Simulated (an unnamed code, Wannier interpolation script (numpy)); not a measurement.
# CdAg: Hall response under strain

Aim: follow the Hall conductivities of CdAg as the cell is strained.

Calculated with the unnamed code; PBEsol, plane waves, spinors with spin–orbit coupling; Wannier interpolation.

Most raw output is cut from this account.

### 1. Set-up

Symmetry: Amm2, No. 38, orthorhombic system. Conventional cell: a = 4.760 Å, b = 2.951 Å, c = 5.400 Å, α = 90.00°, β = 90.00°, γ = 90.00°. Cd has 6 Ag at 2.94 to 2.96 Å and 6 Cd at 2.95 to 3.08 Å nearest. Nearest to Ag lie 6 Cd at 2.94 to 2.96 Å and 6 Ag at 2.95 to 3.08 Å. Farther neighbours are not listed.

The cell is taken from the Materials Project. The cell comes from a database of computed structures and need not be a phase that has been made.

### 2. The state with spin–orbit coupling, the unnamed code

A spin Hall current needs spin–orbit coupling here, so the states are spinors from the start. The run fixes the density and the energy scale for the windows of the Wannier step. A path through the zone is solved too, as a test for the model.

input.yaml

```yaml
crystal:
  lattice:
    - [4.75954147, 0.0, 0.0]
    - [0.0, 1.47539516, 2.70021891]
    - [0.0, -1.47539516, 2.70021891]
  atoms:
    - { symbol: Cd, position: [0.5, 0.66055845, 0.66055845] }
    - { symbol: Ag, position: [0.0, 0.33944155, 0.33944155] }
kpoints:
  mp_grid: { grid: [5, 8, 8] }
  band_path:
    path:
      - [0.0, 0.0, 0.0]
      - [0.0, 0.5, 0.5]
      - [0.0, 0.6753622105, 0.3246377895]
      - [0.0, 0.3246377895, -0.3246377895]
      - [0.0, 0.0, 0.0]
      - [0.5, 0.0, 0.0]
    npoints: 15
scf:
  occupations: { method: fermi_dirac, width: 0.05 }
  n_extra_bands: 15
  max_iter: 120
hamiltonian:
  xc: pbesol
magnetization:
  noncollinear: true
  spin_orbit: true
output:
  write_bands: true
  eigenvalues: true
checkpoint:
  write: ck
```

Command:

```
> dft run input.yaml --threads 4 --pin off --max-ram 9216MiB --backend cpu --events-out ev --progress --plain --runs-dir out
```

Wall time 7.5 s (4 threads of Intel Xeon Gold 6455B (Sapphire Rapids), shared host); peak memory 0.68 GiB; 26 s of CPU time.

Read from the output:

| Property | Result |
| --- | --- |
| Fermi energy | 16.13 eV |

The run, held to time reversal, converged; its Fermi energy lies at 16.13 eV on this program's zero.

### 3. The Wannier set

Hall sums need up to millions of k-points, far too many to solve directly. Wannier functions carry the Hamiltonian from a coarse mesh to any point. States in the frozen window are kept exactly on the mesh, and the wide outer window gives the s and p orbitals states to project on.

Trial orbitals: Cd 5s, Cd 5p, Cd 4d, Ag 5s, Ag 5p and Ag 4d (36 spinor functions). The windows are counted from the Fermi energy of the run before: outer to 35.0 eV above it, frozen to 3.0 eV.

input.yaml, the sections that differ from step 2:

```yaml
kpoints:
  mp_grid: { grid: [5, 8, 8] }
checkpoint:
  read: ck
output:
  wannier:
    kmesh: [3, 5, 5]
    projections:
      - { species: Cd, l: s, shell: 5 }
      - { species: Cd, l: p, shell: 5 }
      - { species: Cd, l: d, shell: 4 }
      - { species: Ag, l: s, shell: 5 }
      - { species: Ag, l: p, shell: 5 }
      - { species: Ag, l: d, shell: 4 }
    seedname: w
    disentanglement: { window: [6.04, 51.12], frozen_window: [6.04, 19.13] }
# crystal, scf, hamiltonian, magnetization: as in step 2
```

It took 14 s on 4 threads; peak memory 0.84 GiB; 45 s of CPU time.

The run wrote the overlaps, projections and energies for the next step.

### 4. Interpolation on dense meshes

The spin Berry curvature peaks sharply where spin–orbit coupling splits states near the Fermi energy, so the sum is repeated on finer meshes, and a temperature smooths the occupation step.

A script picks the subspace from the projections, lowers the spread by a short descent, and takes spin and orbital operators from the orthonormalised projections. Pairs of states closer than 0.02 eV are damped in the spin and orbital sums (the key broadening serves the optics alone). Meshes are rounded to multiples of the Wannier mesh, and the results are averaged over the point group, which imposes its zeros and equalities. The tops of the windows are set anew from the energies on the Wannier mesh. 

berry.in

```
seed = w
model = projections
fermi_energy = 16.13242
temperature = 300
threads = 4
electrons = 23
meshes = 12 20 20  27 45 45  39 65 65
reduce_mesh = true
outer_window = 6.04 50.80
frozen_window = 6.04 19.13
subspace_iterations = 15
spread_steps = 150
start = atomic
broadening = 0.1
plane = -0.0 -0.5 -0.5  0 1 0  0 0 1
plane_points = 61
node_window = 0.2
node_mesh = 14
bands_file = bands.tsv
path = 0 0 0  0 0.5 0.5  0 0.67536221 0.32463779  0 0.32463779 -0.32463779  0 0 0  0.5 0 0
check_window = 1.5
```

Command:

```
> python berry.py berry.in
```

Wall time 54 s (4 threads); peak memory 0.43 GiB.

The model misses the run's bands near the Fermi energy by more than 50 meV r.m.s. or 400 meV, so its sums are not taken as properties.

Numbers from this step:

```yaml
least_singular_value_of_the_projections: 0.1080
miss_along_the_path_near_the_fermi_energy_r_m_s: 0.08411 eV
miss_along_the_path_near_the_fermi_energy_largest: 0.2591 eV
```

### 5. SCF on spinors, the unnamed code

The cell is changed (axial strain +0.080, counted from the unstrained cell), and the chain is run anew.

The cell differs from the one that the last finished run ended in (a 4.760 → 4.580 Å, b 3.077 → 3.243 Å, c 3.077 → 3.243 Å, α 57.3 → 51.9°).

input.yaml, the sections that differ from step 3:

```yaml
crystal:
  lattice:
    - [4.57987091, 0.0, 0.0]
    - [0.0, 1.41969965, 2.91623642]
    - [0.0, -1.41969965, 2.91623642]
  atoms:
    - { symbol: Cd, position: [0.5, 0.66055845, 0.66055845] }
    - { symbol: Ag, position: [0.0, 0.33944155, 0.33944155] }
kpoints:
  mp_grid: { grid: [5, 8, 8] }
  band_path:
    path:
      - [0.0, 0.0, 0.0]
      - [0.0, 0.5, 0.5]
      - [0.0, 0.6907501166, 0.3092498834]
      - [0.0, 0.3092498834, -0.3092498834]
      - [0.0, 0.0, 0.0]
      - [0.5, 0.0, 0.0]
    npoints: 15
output:
  write_bands: true
  eigenvalues: true
checkpoint:
  write: ck
# scf, hamiltonian, magnetization: as in step 3
```

Command:

```
> dft run input.yaml --threads 4 --pin off --max-ram 9216MiB --backend cpu --events-out ev --progress --plain --runs-dir out
```

It took 7.8 s on 4 threads; peak memory 0.67 GiB.

Numbers from this step:

- Fermi energy: 16.05 eV

The run, held to time reversal, converged; its Fermi energy lies at 16.05 eV on this program's zero.

### 6. Overlaps and projections

The Wannier step is made anew for this run.

Trial orbitals: Cd 5s, Cd 5p, Cd 4d, Ag 5s, Ag 5p and Ag 4d (36 spinor functions). The windows are counted from the Fermi energy of the run before: outer to 35.0 eV above it, frozen to 3.0 eV.

input.yaml, the sections that differ from step 5:

```yaml
kpoints:
  mp_grid: { grid: [5, 8, 8] }
checkpoint:
  read: ck
output:
  wannier:
    kmesh: [3, 5, 5]
    projections:
      - { species: Cd, l: s, shell: 5 }
      - { species: Cd, l: p, shell: 5 }
      - { species: Cd, l: d, shell: 4 }
      - { species: Ag, l: s, shell: 5 }
      - { species: Ag, l: p, shell: 5 }
      - { species: Ag, l: d, shell: 4 }
    seedname: w
    disentanglement: { window: [5.98, 51.04], frozen_window: [5.98, 19.05] }
# crystal, scf, hamiltonian, magnetization: as in step 5
```

It took 14 s on 4 threads; peak memory 0.84 GiB; 46 s of CPU time.

The run wrote the overlaps, projections and energies for the next step.

### 7. Sums over the zone

The script again builds its own model from the overlaps and sums it.

berry.in

```
seed = w
model = projections
fermi_energy = 16.04860
temperature = 300
threads = 4
electrons = 23
meshes = 12 20 20  24 40 40  36 60 60
reduce_mesh = true
outer_window = 5.98 50.27
frozen_window = 5.98 19.05
subspace_iterations = 15
spread_steps = 150
start = atomic
broadening = 0.05
plane = -0.5 -0.5 -0.0  1 0 0  0 1 0
plane_points = 61
node_window = 0.2
node_mesh = 14
bands_file = bands.tsv
path = 0 0 0  0 0.5 0.5  0 0.69075012 0.30924988  0 0.30924988 -0.30924988  0 0 0  0.5 0 0
check_window = 1.5
```

Command:

```
> python berry.py berry.in
```

Wall time 53 s (4 threads); peak memory 0.42 GiB.

The model misses the run's bands near the Fermi energy by more than 50 meV r.m.s. or 400 meV, so its sums are not taken as properties.

This step gave:

| Item | Value |
| --- | --- |
| least singular value of the projections | 0.1023 |
| miss along the path near the Fermi energy, r.m.s. | 0.05747 eV |
| miss along the path near the Fermi energy, largest | 0.1976 eV |

### 8. SCF on spinors, the unnamed code

The cell is changed (axial strain +0.040, counted from the unstrained cell), and the chain is run anew.

The cell differs from the one that the last finished run ended in (a 4.580 → 4.667 Å, b 3.243 → 3.159 Å, c 3.243 → 3.159 Å, α 51.9 → 54.5°).

input.yaml, the sections that differ from step 6:

```yaml
crystal:
  lattice:
    - [4.66711439, 0.0, 0.0]
    - [0.0, 1.44674398, 2.80822767]
    - [0.0, -1.44674398, 2.80822767]
  atoms:
    - { symbol: Cd, position: [0.5, 0.66055845, 0.66055845] }
    - { symbol: Ag, position: [0.0, 0.33944155, 0.33944155] }
kpoints:
  mp_grid: { grid: [5, 8, 8] }
  band_path:
    path:
      - [0.0, 0.0, 0.0]
      - [0.0, 0.5, 0.5]
      - [0.0, 0.6836472773, 0.3163527227]
      - [0.0, 0.3163527227, -0.3163527227]
      - [0.0, 0.0, 0.0]
      - [0.5, 0.0, 0.0]
    npoints: 15
output:
  write_bands: true
  eigenvalues: true
checkpoint:
  write: ck
# scf, hamiltonian, magnetization: as in step 6
```

Command:

```
> dft run input.yaml --threads 4 --pin off --max-ram 9216MiB --backend cpu --events-out ev --progress --plain --runs-dir out
```

Elapsed: 6.8 s, on 4 threads; peak memory 0.68 GiB.

Read from the output:

- Fermi energy: 16.04 eV

The run, held to time reversal, converged; its Fermi energy lies at 16.04 eV on this program's zero.

### 9. Wannier functions

Trial orbitals: Cd 5s, Cd 5p, Cd 4d, Ag 5s, Ag 5p and Ag 4d (36 spinor functions). The windows are counted from the Fermi energy of the run before: outer to 35.0 eV above it, frozen to 3.0 eV.

input.yaml, the sections that differ from step 8:

```yaml
kpoints:
  mp_grid: { grid: [5, 8, 8] }
checkpoint:
  read: ck
output:
  wannier:
    kmesh: [3, 5, 5]
    projections:
      - { species: Cd, l: s, shell: 5 }
      - { species: Cd, l: p, shell: 5 }
      - { species: Cd, l: d, shell: 4 }
      - { species: Ag, l: s, shell: 5 }
      - { species: Ag, l: p, shell: 5 }
      - { species: Ag, l: d, shell: 4 }
    seedname: w
    disentanglement: { window: [6.04, 51.02], frozen_window: [6.04, 19.04] }
# crystal, scf, hamiltonian, magnetization: as in step 8
```

Elapsed: 14 s, on 4 threads; peak memory 0.84 GiB.

The run wrote the overlaps, projections and energies for the next step.

### 10. Berry-phase sums

berry.in

```
seed = w
model = projections
fermi_energy = 16.03599
temperature = 300
threads = 4
electrons = 23
meshes = 12 20 20  24 40 40  36 60 60
reduce_mesh = true
outer_window = 6.04 50.01
frozen_window = 6.04 19.04
subspace_iterations = 15
spread_steps = 150
start = atomic
l_leaves_out = 2 5  # p shells of the metals
broadening = 0.1
plane = -0.0 -0.5 -0.5  0 1 0  0 0 1
plane_points = 61
node_window = 0.2
node_mesh = 14
bands_file = bands.tsv
path = 0 0 0  0 0.5 0.5  0 0.68364728 0.31635272  0 0.31635272 -0.31635272  0 0 0  0.5 0 0
check_window = 1.5
```

Command:

```
> python berry.py berry.in
```

The job ended after 43 s (4 threads; peak memory 0.42 GiB; 2.1 min of CPU time).

The model misses the run's bands near the Fermi energy by more than 50 meV r.m.s. or 400 meV, so its sums are not taken as properties.

This step gave:

```
least singular value of the projections            : 0.1055
miss along the path near the Fermi energy, r.m.s.  : 0.08386 eV
miss along the path near the Fermi energy, largest : 0.2523 eV
```

### 11. Summary of results

| Property | Result |
| --- | --- |
| comparison | none obtained |

In words: Fewer than two runs gave values that stand (unstrained: the model missed its limits, axial strain +0.080: the model missed its limits and axial strain +0.040: the model missed its limits), so the series gives no comparison.

[Logs and program files are shortened in this print: banners, set-up blocks, solver, clock and traceback lines can be left out without a mark of their own.]

[Logs are printed without paths, hosts, clocks, repeated set-up lines and the standing remarks that a program may print on its own settings, such as how far it seeks lower states.]

[Hosts, paths, dates, database ids (printed as entryN), source tags and the programs' standing remarks are cut or masked in the printed files.]

[Where a cell is said to come from a database of computed structures, the database is the Materials Project.]

[Lattice constants of own cells that a recipe calls measured were typed without a cited source.]
